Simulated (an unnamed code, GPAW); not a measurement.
**Ca3TiS (model structure): convergence and level of theory in optics**

How far do the settings move the optical read-outs of Ca3TiS (model structure)? The structure is a model built here, which may or may not match a known phase. It was built so: All O replaced by S and Sn replaced by Ti in the Pm-3m structure of Ca3SnO. The cell is first relaxed with the unnamed code.

Calculated with GPAW 26.7.0; DFT, PBE, plane-wave PAW (GPAW data sets), scalar-relativistic, RPA, optical limit.

## 1. Starting point

The structure is cubic, space group Pm-3m (No. 221). The conventional cell has a = 5.190 Å, b = 5.190 Å, c = 5.190 Å, α = 90.00°, β = 90.00°, γ = 90.00°. Ti has 12 Ca at 3.67 Å nearest. Ca has 2 S at 2.60 Å nearest. Nearest to S lie 6 Ca at 2.60 Å. All O replaced by S and Sn replaced by Ti in the Pm-3m structure of Ca3SnO. Farther neighbours and most contacts between anions are not listed.

## 2. Relaxation

The structure was built or cut out here, so it is relaxed before any spectrum is computed.

This step: DFT, PBE, plane-wave PAW, default files, scalar-relativistic, relaxation (unnamed code).

Contents of input.yaml:

```yaml
crystal:
  lattice:
    - [5.19012005, 0.0, 0.0]
    - [0.0, 5.19012005, 0.0]
    - [0.0, 0.0, 5.19012005]
  atoms:
    - { symbol: Ti, position: [0.0, 0.0, 0.0] }
    - { symbol: Ca, position: [0.5, 0.5, 0.0] }
    - { symbol: Ca, position: [0.5, 0.0, 0.5] }
    - { symbol: Ca, position: [0.0, 0.5, 0.5] }
    - { symbol: S, position: [0.5, 0.5, 0.5] }
kpoints:
  mp_grid: { grid: [5, 5, 5] }
scf:
  occupations: { method: fermi_dirac, width: 0.05 }
hamiltonian:
  xc: pbe
output:
  forces: true
  stress: true
  write_density: true
  write_potential: true
  elf: true
  volumetric_format: npy
relax:
  f_tol: 0.02
  max_steps: 50
  cell: {}
```

Run with:

```
$ dft run input.yaml --threads 1 --pin off --max-ram 4096MiB --backend cpu --events-out ev --progress --plain --runs-dir out
```

Numbers of over 12 decimals in the logs are rounded to 6 here.

What it wrote:

```text
Engine: dft, aarch64-unknown-linux-gnu
Pseudopotentials: kind: paw
Pseudopotential: Ti, paw, valence charge 12, recommended cutoff 420 eV (normal), Ti.paw
Pseudopotential: Ca, paw, valence charge 10, recommended cutoff 420 eV (normal), Ca.paw
Pseudopotential: S, paw, valence charge 6, recommended cutoff 420 eV (normal), S.paw
Functional definition: PBE
  parameter kappa = 0.804
[...]
F+E_penalty+E_count = -8853.38107654 eV   max|allowed force component| = 4.207e-30 eV/Å   (the final SCF, on the basis selected at the relaxed cell)
  cell:  # Å, volume = 157.6684 Å³
    - [5.402336, 0, 0]
    - [0, 5.402336, 0]
    - [0, 0, 5.402336]
  atoms:
    - { symbol: Ti, position: [0, 0, 0] }
    - { symbol: Ca, position: [0.5, 0.5, 0] }
    - { symbol: Ca, position: [0.5, 0, 0.5] }
    - { symbol: Ca, position: [0, 0.5, 0.5] }
    - { symbol: S, position: [0.5, 0.5, 0.5] }
[key lines of the parts left out:]
SCF converged after 6 iterations
Free energy (F): -8853.381077 eV
Fermi energy:    6.244838 eV
P = ⅓ Tr σ = 0.0219 GPa (0.219 kbar)
```

Wall time 9.5 s (1 thread of Arm Neoverse V2, shared host); peak memory 0.4 GiB.

Step by step:

```csv
step,energy less that of the first step (eV),largest force component (eV/Å),pressure (GPa),volume (Å³)
1,0.0000,0.0000,5.22,139.81
2,-0.2642,0.0000,0.08,157.35
3,-0.2643,0.0000,0.01,157.67
4*,-0.2652,0.0000,0.02,157.67
```

Relaxation steps marked * repeat the geometry before them on a plane-wave basis chosen anew for their cell, so energy and pressure can jump there.

The run keeps the 48 symmetry operations that it works with, so distortions that break them were not tested.

```
conventional cell, symmetrised  before  after   change
                         a (Å)   5.190  5.402   +4.1 %
                         b (Å)   5.190  5.402   +4.1 %
                         c (Å)   5.190  5.402   +4.1 %
              volume (Å³/atom)   27.96  31.53  +12.8 %
```

The relaxed structure:

```
Ti Ca S
1.0
     5.40234    0.00000    0.00000
     0.00000    5.40234    0.00000
     0.00000    0.00000    5.40234
Ti Ca S
1 3 1
Direct
  0.00000 0.00000 0.00000
  0.50000 0.50000 0.00000
  0.50000 0.00000 0.50000
  0.00000 0.50000 0.50000
  0.50000 0.50000 0.50000
```

The relaxation ends with a pressure of 0.02 GPa.

## 3. Ground state

The self-consistent density comes first; it also tells whether there is a gap, which decides the occupations and the need for a Drude term.

This step: DFT, PBE, plane-wave PAW (GPAW data sets), scalar-relativistic, ground state (GPAW 26.7.0).

Contents of gs.py:

```python
from ase import Atoms
from ase.dft.bandgap import bandgap
from gpaw import GPAW, PW, FermiDirac

atoms = Atoms(['Ti', 'Ca', 'Ca', 'Ca', 'S'],
              cell=[[5.40233573, 0.00000000, 0.00000000],
                    [0.00000000, 5.40233573, 0.00000000],
                    [0.00000000, 0.00000000, 5.40233573]],
              scaled_positions=[[1.00000000, 1.00000000, 1.00000000],
                                [0.50000000, 0.50000000, 0.00000000],
                                [0.50000000, 1.00000000, 0.50000000],
                                [1.00000000, 0.50000000, 0.50000000],
                                [0.50000000, 0.50000000, 0.50000000]],
              pbc=[True, True, True])
atoms.calc = GPAW(mode=PW(450), xc='PBE', kpts={'size': (4, 4, 4), 'gamma': True},
                  occupations=FermiDirac(0.05), maxiter=150, txt='gs.txt')
print('energy (eV)', atoms.get_potential_energy())
print('Fermi level (eV)', atoms.calc.get_fermi_level())
print('valence electrons', atoms.calc.get_number_of_electrons())
print('gap (eV)', bandgap(atoms.calc, output=None)[0])
print('direct gap (eV)', bandgap(atoms.calc, direct=True, output=None)[0])
atoms.calc.write('gs.gpw')
```

Run with:

```
$ OMP_NUM_THREADS=1 python gs.py
```

What it wrote:

```text
__  _  _
 | _ |_)|_||  |
 |__||  | ||/\| - 26.7.0

Versions:
  Python: 3.12.14
  ASE:    3.29.0
  Numpy:  2.5.5
  Scipy:  1.18.1
  Libxc:  7.0.0

Input parameters:
  mode=PW(ecut=450.000000),
  kpts=MonkhorstPack(size=(4, 4, 4), gamma=True),
  maxiter=150,
  occupations=Occupations(name='fermi-dirac', width=0.05, fixmagmom=False),
  xc=XC(name='PBE')

Diagonalizing LCAO Hamiltonian
Converting LCAO to pw mode
[...]
| band index |      eig [eV] | occ [0-2] |
|          0 |       -53.323 |     2.000 |
|        ... |               |           |
|         18 |         0.582 |     2.000 |
|         19 |         0.582 |     2.000 |
[...]
|         30 |         6.578 |     0.000 |
|         31 |         6.578 |     0.000 |

No gap
No difference between direct/indirect transitions

--- standard output ---
energy (eV) -17.790472
Fermi level (eV) 4.314422
valence electrons 48.0
gap (eV) 0.0
direct gap (eV) 0.0
[key lines of the parts left out:]
Converged in 19 steps
Free energy:     -17.858287
dipole moment: (-34.924428, -34.924428, -34.924428)  # |e|*Ang
```

Read-outs, printed or worked out from the files:

| Property | Result |
| --- | --- |
| energy | -17.79 eV |
| Fermi energy | 4.314 eV |
| electrons | 48 |

There are states at the Fermi level within the smearing, so the occupations stay smeared and the carriers get a Drude term.

## 4. Bands for the response

The response needs many more empty bands than the density does.

This step: DFT, PBE, plane-wave PAW (GPAW data sets), scalar-relativistic, bands at fixed density (GPAW 26.7.0).

Contents of nscf.py:

```python
from ase.dft.bandgap import bandgap
from gpaw import GPAW, FermiDirac

calc = GPAW('gs.gpw').fixed_density(kpts={'size': (6, 6, 6), 'gamma': True}, nbands=81, convergence={'bands': 75},
                                    occupations=FermiDirac(0.05), txt='nscf.txt')
print('gap (eV)', bandgap(calc, output=None)[0])
print('direct gap (eV)', bandgap(calc, direct=True, output=None)[0])
print('top band over the Fermi level (eV)', min(calc.get_eigenvalues(kpt=k)[74] for k in range(len(calc.get_ibz_k_points()))) - calc.get_fermi_level())
calc.write('full.gpw', mode='all')
```

Run with:

```
$ OMP_NUM_THREADS=1 python nscf.py
```

What it wrote:

```text
Diagonalizing LCAO Hamiltonian
Converting LCAO to pw mode
convergence criteria:
- Maximum integral of absolute [eigenst]ate change: 4e-08 eV^2 / valence electron
maximum number of iterations: 150

SCF iterations
|iter     |      energy | eigst |  dens |
|iter:   1||             | +3.42 |       |
|iter:   2||             | +2.21 |       |
|iter:   3||             | +1.23 |       |
[...]
|iter:  15||             | -6.73 |       |
|iter:  16||             | -7.20 |       |
|iter:  17||             | -7.61c|       |
SCF steps: 17
  __  _  _
 | _ |_)|_||  |
 |__||  | ||/\| - 26.7.0

Versions:
  Python: 3.12.14
  ASE:    3.29.0
  Numpy:  2.5.5
  Scipy:  1.18.1
  Libxc:  7.0.0

Input parameters:
  mode=PW(ecut=450.000000),
  convergence={'bands': 75},
  gpts=array([27, 27, 27]),
  kpts=MonkhorstPack(size=(6, 6, 6), gamma=True),
  maxiter=150,
  nbands=81,
  occupations=Occupations(name='fermi-dirac', width=0.05, fixmagmom=False),
  parallel={},
  xc=XC(name='PBE')

--- standard output ---
gap (eV) 0.0
direct gap (eV) 0.0
top band over the Fermi level (eV) 17.548657
```

## 5. Dielectric function, RPA

Local fields let the induced charge screen the field inside the cell, which as a rule lowers ε, most along directions where the density is uneven.

This step: DFT, PBE, plane-wave PAW (GPAW data sets), scalar-relativistic, RPA, optical limit (GPAW 26.7.0).

Contents of df.py:

```python
from gpaw.response.df import DielectricFunction

df = DielectricFunction('full.gpw', frequencies={'type': 'nonlinear', 'domega0': 0.03, 'omega2': 8},
                        ecut=50,
                        eta=0.1,
                        nbands=75,
                        rate=0.2,
                        txt='df.txt')
for direction in ['x']:
    df.get_dielectric_function(xc='RPA', direction=direction, filename=f'df_{direction}.csv')
```

Run with:

```
$ OMP_NUM_THREADS=1 python df.py
```

What it wrote:

```text
Using integrator: PointIntegrator
NonLinearFrequencyDescriptor(from 0.000 to 77.231 eV, 516 points)
Nonperiodic BCs:  [False False False]
Using integrator: PointIntegrator
NonLinearFrequencyDescriptor(from 0.000 to 77.231 eV, 516 points)
Nonperiodic BCs:  [False False False]
Using integrator: PointIntegrator

Calculating chi0 body with:
    Ground state adapter containing:
    Number of spins: 1
    Number of kpoints: 216
    Number of irreducible kpoints: 20
    Number of completely occupied states: 21
    Number of partially occupied states: 29

[...]
Integral kind: spectral function wings

Calculating drude chi0 with:
    Number of frequency points:516
    Plasma frequency decay rate: 0.2 eV

    Ground state adapter containing:
    Number of spins: 1
    Number of kpoints: 216
    Number of irreducible kpoints: 20
    Number of completely occupied states: 21
    Number of partially occupied states: 29

Symmetries of q_c:
    Direct symmetries (Uq -> q): 48
    Indirect symmetries (TUq -> q): 0
In total 48 allowed symmetries.

20 groups of equivalent kpoints. 90.740741% reduction.

Integral kind: intraband
Plasma frequency:
[[1.83+0.j 0.  +0.j 0.  +0.j]
 [0.  +0.j 1.83+0.j 0.  +0.j]
 [0.  +0.j 0.  +0.j 1.83+0.j]]
```

Read-outs, printed or worked out from the files:

```
centre of weight of the strongest loss peak in the window : 11.72 eV
```

Sum at mesh points, not converged in k. Table of Im ε, E ∥ x by photon energy; read off at these points:

| photon energy (eV) | Im ε, E ∥ x |
| --- | --- |
| 1.00 | 19.4 |
| 1.21 | 19.8 |
| 1.50 | 12.6 |
| 2.00 | 4.74 |
| 2.50 | 4.75 |
| 3.00 | 4.73 |
| 3.14 | 5.57 |
| 3.50 | 3.47 |
| 4.00 | 4.04 |
| 4.50 | 4.67 |
| 4.89 | 4.82 |
| 5.00 | 4.41 |
| 5.50 | 2.89 |
| 6.00 | 1.43 |
| 6.50 | 1.25 |
| 7.00 | 1.58 |
| 7.50 | 2.79 |
| 8.00 | 1.69 |
| 8.50 | 2.23 |
| 9.00 | 1.52 |
| 9.50 | 1.01 |
| 10.00 | 0.730 |
| 10.50 | 0.894 |
| 11.00 | 0.652 |
| 11.50 | 0.402 |
| 12.00 | 0.279 |
| 12.50 | 0.252 |
| 13.00 | 0.253 |
| 13.50 | 0.306 |
| 14.00 | 0.194 |
| 14.50 | 0.267 |
| 15.00 | 0.223 |
| 15.50 | 0.230 |
| 16.00 | 0.198 |
| 16.50 | 0.243 |
| 17.00 | 0.233 |

The Im ε, E ∥ x has a distinct peak at 3.14 eV. 

## 6. Carrier damping, 0.01 eV

The Drude term's damping is changed.

Changes to df.py since step 5:

```diff
@@ -6,3 +6,3 @@
                         nbands=75,
-                        rate=0.2,
+                        rate=0.01,
                         txt='df.txt')
```

Run with:

```
$ OMP_NUM_THREADS=1 python df.py
```

What it wrote:

```text
Using integrator: PointIntegrator
NonLinearFrequencyDescriptor(from 0.000 to 77.231 eV, 516 points)
Nonperiodic BCs:  [False False False]
Using integrator: PointIntegrator
NonLinearFrequencyDescriptor(from 0.000 to 77.231 eV, 516 points)
Nonperiodic BCs:  [False False False]
Using integrator: PointIntegrator

Calculating chi0 body with:
    Ground state adapter containing:
    Number of spins: 1
    Number of kpoints: 216
    Number of irreducible kpoints: 20
    Number of completely occupied states: 21
    Number of partially occupied states: 29

[...]
Integral kind: spectral function wings

Calculating drude chi0 with:
    Number of frequency points:516
    Plasma frequency decay rate: 0.01 eV

    Ground state adapter containing:
    Number of spins: 1
    Number of kpoints: 216
    Number of irreducible kpoints: 20
    Number of completely occupied states: 21
    Number of partially occupied states: 29

Symmetries of q_c:
    Direct symmetries (Uq -> q): 48
    Indirect symmetries (TUq -> q): 0
In total 48 allowed symmetries.

20 groups of equivalent kpoints. 90.740741% reduction.

Integral kind: intraband
Plasma frequency:
[[1.83+0.j 0.  +0.j 0.  +0.j]
 [0.  +0.j 1.83+0.j 0.  +0.j]
 [0.  +0.j 0.  +0.j 1.83+0.j]]
```

The runs together. The Im ε by photon energy; read off at these points:

| photon energy (eV) | base run | carrier damping, 0.01 eV |
| --- | --- | --- |
| 1.00 | 19.4 | 18.2 |
| 1.21 | 19.8 | 19.2 |
| 1.50 | 12.6 | 12.3 |
| 2.00 | 4.74 | 4.59 |
| 2.50 | 4.75 | 4.67 |
| 3.00 | 4.73 | 4.68 |
| 3.14 | 5.57 | 5.53 |
| 3.50 | 3.47 | 3.44 |
| 4.00 | 4.04 | 4.02 |
| 4.50 | 4.67 | 4.65 |
| 4.89 | 4.82 | 4.80 |
| 5.00 | 4.41 | 4.39 |
| 5.50 | 2.89 | 2.89 |
| 6.00 | 1.43 | 1.42 |
| 6.50 | 1.25 | 1.25 |
| 7.00 | 1.58 | 1.58 |
| 7.50 | 2.79 | 2.79 |
| 8.00 | 1.69 | 1.69 |
| 8.50 | 2.23 | 2.22 |
| 9.00 | 1.52 | 1.52 |
| 9.50 | 1.01 | 1.01 |
| 10.00 | 0.730 | 0.728 |
| 10.50 | 0.894 | 0.893 |
| 11.00 | 0.652 | 0.651 |
| 11.50 | 0.402 | 0.401 |
| 12.00 | 0.279 | 0.278 |
| 12.50 | 0.252 | 0.251 |
| 13.00 | 0.253 | 0.252 |
| 13.50 | 0.306 | 0.305 |
| 14.00 | 0.194 | 0.193 |
| 14.50 | 0.267 | 0.266 |
| 15.00 | 0.223 | 0.223 |
| 15.50 | 0.230 | 0.230 |
| 16.00 | 0.198 | 0.198 |
| 16.50 | 0.243 | 0.243 |
| 17.00 | 0.233 | 0.233 |

The centre of weight of the strongest loss peak stays at 11.7 eV.

The Im ε (base run) has a distinct peak at 3.14 eV. 

## 7. ALDA kernel

ALDA on top of RPA lets exchange and correlation respond too.

This step: DFT, PBE, plane-wave PAW (GPAW data sets), scalar-relativistic, linear-response TDDFT with the ALDA kernel, optical limit (GPAW 26.7.0).

Contents of df.py:

```python
from gpaw.response.df import DielectricFunction

df = DielectricFunction('full.gpw', frequencies={'type': 'nonlinear', 'domega0': 0.03, 'omega2': 8},
                        ecut=50,
                        eta=0.1,
                        nbands=75,
                        rate=0.2,
                        txt='df.txt')
for direction in ['x']:
    df.get_dielectric_function(xc='ALDA', direction=direction, filename=f'df_{direction}.csv')
```

Run with:

```
$ OMP_NUM_THREADS=1 python df.py
```

What it wrote:

```text
Using integrator: PointIntegrator
NonLinearFrequencyDescriptor(from 0.000 to 77.231 eV, 516 points)
Nonperiodic BCs:  [False False False]
Using integrator: PointIntegrator
NonLinearFrequencyDescriptor(from 0.000 to 77.231 eV, 516 points)
Nonperiodic BCs:  [False False False]
Using integrator: PointIntegrator

Calculating chi0 body with:
    Ground state adapter containing:
    Number of spins: 1
    Number of kpoints: 216
    Number of irreducible kpoints: 20
    Number of completely occupied states: 21
    Number of partially occupied states: 29

[...]
Integral kind: spectral function wings

Calculating drude chi0 with:
    Number of frequency points:516
    Plasma frequency decay rate: 0.2 eV

    Ground state adapter containing:
    Number of spins: 1
    Number of kpoints: 216
    Number of irreducible kpoints: 20
    Number of completely occupied states: 21
    Number of partially occupied states: 29

Symmetries of q_c:
    Direct symmetries (Uq -> q): 48
    Indirect symmetries (TUq -> q): 0
In total 48 allowed symmetries.

20 groups of equivalent kpoints. 90.740741% reduction.

Integral kind: intraband
Plasma frequency:
[[1.83+0.j 0.  +0.j 0.  +0.j]
 [0.  +0.j 1.83+0.j 0.  +0.j]
 [0.  +0.j 0.  +0.j 1.83+0.j]]
```

Numbers from this step:

| Quantity | Value |
| --- | --- |
| centre of weight of the strongest loss peak in the window | 11.55 eV |

The runs together. Table of Im ε by photon energy; read off at these points:

| photon energy (eV) | base run | ALDA kernel |
| --- | --- | --- |
| 1.00 | 19.4 | 21.2 |
| 1.21 | 19.8 | 19.6 |
| 1.50 | 12.6 | 11.6 |
| 2.00 | 4.74 | 4.55 |
| 2.50 | 4.75 | 5.14 |
| 3.00 | 4.73 | 5.26 |
| 3.14 | 5.57 | 6.15 |
| 3.50 | 3.47 | 3.44 |
| 4.00 | 4.04 | 4.22 |
| 4.50 | 4.67 | 4.71 |
| 4.89 | 4.82 | 4.91 |
| 5.00 | 4.41 | 4.33 |
| 5.50 | 2.89 | 2.78 |
| 6.00 | 1.43 | 1.36 |
| 6.50 | 1.25 | 1.25 |
| 7.00 | 1.58 | 1.70 |
| 7.50 | 2.79 | 2.90 |
| 8.00 | 1.69 | 1.68 |
| 8.50 | 2.23 | 2.38 |
| 9.00 | 1.52 | 1.47 |
| 9.50 | 1.01 | 0.975 |
| 10.00 | 0.730 | 0.728 |
| 10.50 | 0.894 | 0.894 |
| 11.00 | 0.652 | 0.615 |
| 11.50 | 0.402 | 0.371 |
| 12.00 | 0.279 | 0.263 |
| 12.50 | 0.252 | 0.244 |
| 13.00 | 0.253 | 0.267 |
| 13.50 | 0.306 | 0.302 |
| 14.00 | 0.194 | 0.210 |
| 14.50 | 0.267 | 0.298 |
| 15.00 | 0.223 | 0.254 |
| 15.50 | 0.230 | 0.245 |
| 16.00 | 0.198 | 0.230 |
| 16.50 | 0.243 | 0.290 |
| 17.00 | 0.233 | 0.265 |

The centre of weight of the strongest loss peak goes from 11.7 to 11.5 eV.

The Im ε (base run) has a distinct peak at 3.14 eV. 

[end of part 1 of 2]

[Machine, clock and banner lines and Python warnings are left out of the logs.]

[Logs are printed without paths, hosts, clocks, repeated set-up lines and the standing remarks that a program may print on its own settings, such as how far it seeks lower states.]

[Hosts, paths, dates, database ids (printed as entryN), source tags and the programs' standing remarks are cut or masked in the printed files.]
